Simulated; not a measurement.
# Bands by layer and vacuum level of monolayer T-MnI2, part 3 of 3

Aim: the bands that angle-resolved photoemission would see on monolayer T-MnI2, and the vacuum level. Spin–orbit coupling is left out of the bands unless a step names it.

DFT, PBEsol, plane-wave PAW, default files, scalar-relativistic.

So far, gap on the k-mesh (eV): step 3 (relaxing the atoms) 1.08.

### 4. Layer-resolved bands, DOS and potential (continued)

Shapes are the site's partial DOS without matrix elements, which overweights lines from ligand s bands. Table of intensity, Mn L-alpha by emission energy less the core level's binding energy, zero at the valence-band maximum; read off at these points:

```
emission energy less the core level's binding energy (eV)  intensity, Mn L-alpha (% of the unpolarised maximum)
                                                   -14.50                                                 0.145
                                                   -14.00                                                 0.180
                                                   -13.50                                                 0.252
                                                   -13.00                                                 0.472
                                                   -12.50                                                  1.12
                                                   -12.00                                                  1.24
                                                   -11.50                                                 0.576
                                                   -11.00                                                 0.354
                                                   -10.50                                                 0.316
                                                   -10.00                                                 0.325
                                                    -9.50                                                 0.357
                                                    -9.00                                                 0.406
                                                    -8.50                                                 0.475
                                                    -8.00                                                 0.569
                                                    -7.50                                                 0.701
                                                    -7.00                                                 0.890
                                                    -6.50                                                  1.18
                                                    -6.00                                                  1.67
                                                    -5.50                                                  2.72
                                                    -5.00                                                  5.69
                                                    -4.50                                                  12.9
                                                    -4.00                                                  31.0
                                                    -3.50                                                  63.1
                                                    -3.00                                                  73.4
                                                    -2.50                                                  98.9
                                                    -2.39                                                  99.6
                                                    -2.00                                                  73.5
                                                    -1.50                                                  30.8
                                                    -1.00                                                  18.0
                                                    -0.50                                                  29.1
                                                     0.00                                                  15.5
                                                     0.50                                                  4.14
                                                     1.00                                                  1.90
```

Window up to 5.3 eV. Shell moments, by row:

```
element  shell  occupied states an atom  centre of occupied part (eV)  rms width of occupied part (eV)  centre up to the window's top (eV)  rms width up to the window's top (eV)
      I     5s                    1.951                        -12.08                            1.565                              -11.77                                  2.681
      I     5p                    5.426                        -2.489                             1.31                              -2.046                                  1.993
     Mn     4s                   0.6019                        -6.093                            3.751                               0.349                                  5.341
     Mn    4p*                   0.2045                         -2.64                            1.318                               4.011                                  2.187
     Mn     3d                    5.435                        -2.551                            1.287                             -0.5792                                  2.415
```

Shapes are the site's partial DOS without matrix elements, which overweights lines from ligand s bands. Emission peaks, by row:

| line | energy (eV) | height (%) |
| --- | --- | --- |
| Mn L-alpha | -2.414 | 100 |
| Mn L-alpha | -0.5139 | 29.19 |

The spectra weight each projected shell by its atomic cross section (Dirac–Hartree–Slater) and angular factor, for unpolarised light with the analyser at 45° from the beam. Broadening, on top of any smearing of the DOS itself: a Gaussian of 0.3 eV and a Lorentzian of 0.05 eV plus 0.03 times the binding energy (full widths), Fermi edge at 20 K. Each atom is damped by exp[−depth/(λ cos θ)], θ = 45° from the normal, λ from the universal curve. Curves are cut 10 eV under the photon energy, above any shell that the free atom's threshold puts out of reach, or at the lower edge of the window: 11.2 eV at 21.2 eV, 14.9 eV at 100 eV, 14.9 eV at 1486.7 eV, 14.9 eV at 5414.7 eV and 14.9 eV at 9251.7 eV. A star in tables and legends marks shells that hold the states left over by the projection (0.9 % of the filled ones), a stand-in for orbitals that the files don't project on. Dipole terms alone, which is rough above 3 keV; no background, satellites or final-state effects.

Share of each shell in the spectrum's area (%), by photon energy:

| shell | 21.2 eV | 100 eV | 1486.7 eV | 5414.7 eV | 9251.7 eV |
| --- | --- | --- | --- | --- | --- |
| I 5s | 0.0 | 3.8 | 26.1 | 36.3 | 42.6 |
| I 5p | 71.6 | 7.4 | 59.8 | 61.2 | 55.8 |
| Mn 3d | 28.3 | 88.4 | 12.8 | 1.2 | 0.4 |

Cross sections used, in Mb an electron:

```csv
shell,21.2 eV,100 eV,1486.7 eV,5414.7 eV,9251.7 eV
I 5s,-,0.046,9.6e-4,8.5e-5,2.8e-5
I 5p,1.9,0.024,7.5e-4,4.8e-5,1.2e-5
Mn 3d,1.2,0.71,2.8e-4,1.6e-6,1.6e-7
```

Regions along c: top from 10.4 to 14.8 Å, middle from 8.6 to 9.8 Å.

States with weight above 0.08 nearest the zero at K of the zone, within the window kept, -5.0 to 6.2 eV (levels that the program groups as degenerate share a row):

| E (eV) | weight, total | weight, top | weight, middle | spin |
| --- | --- | --- | --- | --- |
| -3.13 | 2.00 | 0.26 | 1.23 | up |
| -2.96 | 1.00 | 0.37 | 0.04 | up |
| -2.73 | 1.00 | 0.37 | 0.04 | down |
| -2.50 | 1.00 | 0.01 | 0.80 | up |
| -2.10 | 2.00 | 0.15 | 1.48 | up |
| -1.96 | 2.00 | 0.57 | 0.45 | down |
| -0.58 | 2.00 | 0.43 | 0.83 | up |
| 1.51 | 1.00 | 0.04 | 0.75 | down |
| 1.73 | 2.00 | 0.05 | 1.71 | down |
| 2.27 | 2.00 | 0.15 | 1.43 | down |

States with weight above 0.08 nearest the zero at Γ of the zone, within the window kept, -5.0 to 6.2 eV (levels that the program groups as degenerate share a row):

| E (eV) | weight, total | weight, top | weight, middle | spin |
| --- | --- | --- | --- | --- |
| -2.23 | 1.00 | 0.08 | 0.58 | up |
| -2.00 | 2.00 | 0.50 | 0.51 | down |
| -1.57 | 1.00 | 0.30 | 0.14 | up |
| -1.45 | 1.00 | 0.30 | 0.14 | down |
| -1.10 | 2.00 | 0.71 | 0.13 | up |
| -0.94 | 2.00 | 0.72 | 0.11 | down |
| 0.00 | 2.00 | 0.54 | 0.68 | up |
| 1.33 | 2.00 | 0.06 | 1.54 | down |
| 1.50 | 1.00 | 0.09 | 0.56 | down |
| 2.49 | 2.00 | 0.26 | 1.37 | down |

States with weight above 0.08 nearest the zero at M of the zone, within the window kept, -5.0 to 6.2 eV (levels that the program groups as degenerate share a row):

| E (eV) | weight, total | weight, top | weight, middle | spin |
| --- | --- | --- | --- | --- |
| -2.33 | 1.00 | 0.02 | 0.86 | up |
| -2.17 | 1.00 | 0.31 | 0.18 | down |
| -2.15 | 1.00 | 0.31 | 0.12 | down |
| -2.00 | 1.00 | 0.26 | 0.26 | down |
| -1.96 | 1.00 | 0.30 | 0.16 | down |
| -0.36 | 1.00 | 0.18 | 0.45 | up |
| -0.17 | 1.00 | 0.28 | 0.33 | up |
| 1.08 | 1.00 | 0.08 | 0.62 | down |
| 1.70 | 1.00 | 0.01 | 0.92 | down |
| 1.71 | 1.00 | 0.01 | 0.84 | down |

The largest force component on a free atom is 0.040 eV/Å, a little over the usual target of 0.03 eV/Å.

### 5. Maps in the surface zone

Analysers record intensity over the zone at fixed energy, so the same weights are taken on a square grid of wave vectors.

Input file input.yaml:

```yaml
crystal:
  lattice:
    - [4.1600000001, 0.0, 0.0]
    - [-2.0800000001, 3.6026656799, 0.0]
    - [0.0, 0.0, 18.41]
  atoms:
    - { symbol: I, position: [0.3333333333, 0.6666666667, 0.5863359057] }
    - { symbol: Mn, position: [0.0, 0.0, 0.5], spin: 4.0 }
    - { symbol: I, position: [0.6666666667, 0.3333333333, 0.4136640943] }
magnetization:
  spin_polarized: true
kpoints:
  mp_grid: { grid: [6, 6, 1] }
scf:
  occupations: { method: fermi_dirac, width: 0.02 }
  n_extra_bands: 8
hamiltonian:
  xc: pbesol
  pseudopotentials: { kind: paw }
output:
  forces: true
  write_potential: true
  volumetric_format: []
  eigenstates:
    kpoints:
      - [0.2842866, -0.2619693, 0.0]
      - [0.3439294, -0.2917907, 0.0]
      - [0.4035722, -0.3216121, 0.0]
      - [0.4632149, -0.3514335, 0.0]
      - [-0.4771423, -0.3812549, 0.0]
      - [-0.4174995, -0.4110763, 0.0]
      # [... 161 more points ...]
      - [-0.0596428, 0.0298214, 0.0]
      - [0.0, 0.0, 0.0]
    e_range: [-3.0, 1.5]
    unfold:
      supercell_matrix: [[1, 0, 0], [0, 1, 0], [0, 0, 1]]
      layers:
        axis: 3
        edges: [0.196391, 0.435248, 0.467409, 0.532591, 0.564752, 0.803609]
```

Command:

```bash
dft run input.yaml --threads 4 --pin off --max-ram 12288MiB --backend cpu --events-out ev --progress --plain --runs-dir out
```

Numbers of over 12 decimals in the logs are rounded to 6 here.

The log of the run:

```text
[...]
Crystal: 3 atoms, lattice volume = 275.912 Å³
Basis set: ecut = 420 eV, 5311 PW (Γ), exchange–correlation on 60×60×250 points (8 copies of the dense FFT grid, shifted against one another)
Bands: 33, of which v1, the nominal top of the filled ones, is band 25 counted from 1 (24 counted from 0)
Symmetry: 12 space group operations
[...]
k-points: 7 of 36
[...]
Starting moments: Σ|m| = 4 μB on 1 of 3 sites
[...]
SCF iter  11: F=-18734.303242 eV  HF=-18734.303242 eV  |F-HF|=6.84e-10  |Δ(HF+E_count)|=   1.16e-9  Δρ=2.99e-7 (↑2.99e-7 ↓1.22e-7)  dr2=7.53e-10  dr2_m=3.01e-11  M=5.000 μB ∫|m|=5.001 μB  ethr=1.00e-12  ⟨swp⟩=6.6  Hψ=2416  notcnv=0
SCF 1 converged in 11 iterations: F = -18734.303242 eV  dr2 = 7.53e-10
[...]
SCF converged after 11 iterations
[...]
Magnetization: 5.0000 μB (27.0000 up, 22.0000 down)
Absolute magnetization: 5.0006 μB (∫|ρ↑−ρ↓|, with the PAW one-centre terms)
[...]
Per-site moments (μB) at R_I (Å): [(0.103896, 1.188033), (4.429073, 1.188033), (0.103896, 1.188033)]
Free energy (F): -18734.303242 eV
[...]
Internal energy: -18734.303242 eV  (E = F + TS)
E sigma→0 (E₀):  -18734.303242 eV
Fermi energy:    -0.504194 eV
[...]
--- Forces (eV/Å), atoms counted from 1 ---
  atom   1  I     -0.00000000     0.00000000     0.04017420
  atom   2  Mn     0.00000000    -0.00000000     0.00000000
  atom   3  I      0.00000000    -0.00000000    -0.04017420
  max |Σ_I F_I| component: 3.47e-18 eV/Å
--- Band table (eV; the first three rows and the last of 14) ---
  k-point 0 ↑: bands = [... 21 lower, -3.2748, -2.6151, -2.1367, -2.1367, -1.0403, -1.0403, 2.0727, 2.7381, ... 4 higher]
  k-point 1 ↑: bands = [... 21 lower, -3.4761, -2.6604, -2.4672, -2.3461, -1.7004, -1.1313, 2.7505, 3.4207, ... 4 higher]
  k-point 2 ↑: bands = [... 21 lower, -3.5535, -3.3291, -2.9098, -2.8888, -1.5926, -1.1962, 2.0934, 3.6428, ... 4 higher]
  k-point 6 ↓: bands = [... 21 lower, -3.0007, 0.4679, 0.6937, 0.6937, 1.2269, 1.2269, 3.6534, 5.2333, ... 4 higher]
```

Wall time 17 s (4 threads of Intel Xeon 6975P-C (Granite Rapids), shared host); peak memory 1.6 GiB; 65 s of CPU time.

A(k, E = -0.30 eV), top over kx and ky. Zero: valence-band maximum; centre [0, 0, 0]; axes [1, 0, 0], [0, 1, 0].

Ten even steps from '_' (0.09 eV⁻¹) to '@' (1.85 eV⁻¹):
```
__::**##--......::--##--..--##--::......--##**::__
==**====::______..::**==::==**::..______::====**==
..__..--..________..--**--**--..________..--..__..
==..::--..________..==++--++==..________..--::..==
..%%**==::______..--**--..--**--..______::==**%%..
__..--%%==....::----**::..::**----::....==%%--..__
......--%%%%++==::..==::__::==..::==++%%%%--......
%%==::------**%%::__::::__::::__::%%**------::==%%
==**@@**--....::@@::::..__..::::@@::....--**@@**==
--::::==%%::..____::==..__..==::____..::%%==::::--
..____::++%%++..______--++--______..++%%++::____..
______..----::##::__....__....__::##::----..______
______..--::____%%..@@______@@..%%____::--..______
______..----::##::__....__....__::##::----..______
..____::++%%++..______--++--______..++%%++::____..
--::::==%%::..____::==..__..==::____..::%%==::::--
==**@@**--....::@@::::..__..::::@@::....--**@@**==
%%==::------**%%::__::::__::::__::%%**------::==%%
......--%%%%++==::..==::__::==..::==++%%%%--......
__..--%%==....::----**::..::**----::....==%%--..__
..%%**==::______..--**--..--**--..______::==**%%..
==..::--..________..==++--++==..________..--::..==
..__..--..________..--**--**--..________..--..__..
==**====::______..::**==::==**::..______::====**==
__::**##--......::--##--..--##--::......--##**::__
```
Columns: kx (Å⁻¹) from -1.08 to 1.08; rows upwards: ky (Å⁻¹) from -1.08 to 1.08.

A(k, E = -0.80 eV), top over kx and ky. Zero: valence-band maximum; centre [0, 0, 0]; axes [1, 0, 0], [0, 1, 0].

Values in eV⁻¹, 12 rows by 16 columns, each cell a mean:
```
0.179 0.107 0.128 0.138 0.236 0.337 0.108 0.052 0.052 0.108 0.337 0.236 0.138 0.128 0.107 0.179
0.143 0.205 0.381 0.253 0.176 0.176 0.076 0.044 0.044 0.076 0.176 0.176 0.253 0.381 0.205 0.143
0.164 0.080 0.076 0.098 0.219 0.381 0.131 0.065 0.065 0.131 0.381 0.219 0.098 0.076 0.080 0.164
0.091 0.053 0.043 0.048 0.086 0.184 0.147 0.234 0.234 0.147 0.184 0.086 0.048 0.043 0.053 0.091
0.222 0.083 0.056 0.059 0.103 0.280 0.193 0.259 0.259 0.193 0.280 0.103 0.059 0.056 0.083 0.222
0.236 0.182 0.260 0.191 0.144 0.290 0.210 0.315 0.315 0.210 0.290 0.144 0.191 0.260 0.182 0.236
0.236 0.182 0.260 0.191 0.144 0.290 0.210 0.315 0.315 0.210 0.290 0.144 0.191 0.260 0.182 0.236
0.222 0.083 0.056 0.059 0.103 0.280 0.193 0.259 0.259 0.193 0.280 0.103 0.059 0.056 0.083 0.222
0.091 0.053 0.043 0.048 0.086 0.184 0.147 0.234 0.234 0.147 0.184 0.086 0.048 0.043 0.053 0.091
0.164 0.080 0.076 0.098 0.219 0.381 0.131 0.065 0.065 0.131 0.381 0.219 0.098 0.076 0.080 0.164
0.143 0.205 0.381 0.253 0.176 0.176 0.076 0.044 0.044 0.076 0.176 0.176 0.253 0.381 0.205 0.143
0.179 0.107 0.128 0.138 0.236 0.337 0.108 0.052 0.052 0.108 0.337 0.236 0.138 0.128 0.107 0.179
```
Columns: kx (Å⁻¹) from -1.08 to 1.08; rows upwards: ky (Å⁻¹) from -1.08 to 1.08.

In the map at -0.30 eV the intensity peaks 0.97 Å⁻¹ from the map's centre (the map runs past the first zone), and 45 % of the points pass 30 % of that peak; the grid step of 0.09 Å⁻¹ is coarse against sharp contours.

### 6. What came out

```json
{
 "ionisation potential": "5.46 eV",
 "electron affinity (Kohn–Sham)": "4.38 eV"
}
```

What this shows: The valence top of monolayer T-MnI2 lies 5.46 eV below the vacuum and the lowest empty level 4.38 eV. The gap on the path is indirect, from Γ to M. At 21.2 eV the valence spectrum has its highest listed peaks within 10.8 eV at 0.5 eV (I 5p), 2.2 eV (I 5p) and 3.5 eV (I 5p). At 1486.7 eV the valence spectrum has its highest listed peaks within 13 eV at 0.5 eV (I 5p), 2.2 eV (I 5p), 3.5 eV (I 5p) and 12.3 eV (I 5s). The shell named is the one with most of the intensity, cross sections included, not always the one with most states there. In the main run, from 1486.7 eV towards hard X-rays the I 5s share grows by 16 points, as its cross section falls more slowly with photon energy than those of the shells it gains on. The state is magnetic, reached from one typed start. The in-plane lattice is the parent's, not this functional's own, and band edges are sensitive to such strain. Spin–orbit coupling is left out, which matters for the heavy atoms here. The affinity uses the Kohn–Sham gap, which is too small, so the true affinity is lower and the true ionisation potential usually higher.

[Logs are printed without paths, hosts, clocks, repeated set-up lines and the standing remarks that a program may print on its own settings, such as how far it seeks lower states.]

[Hosts, paths, dates, database ids (printed as entryN), source tags and the programs' standing remarks are cut or masked in the printed files.]

[Maps of the electrostatic potential energy from the program leave out the sawtooth potential of an applied field or a dipole correction, so their vacuum need not be flat; work functions include it.]
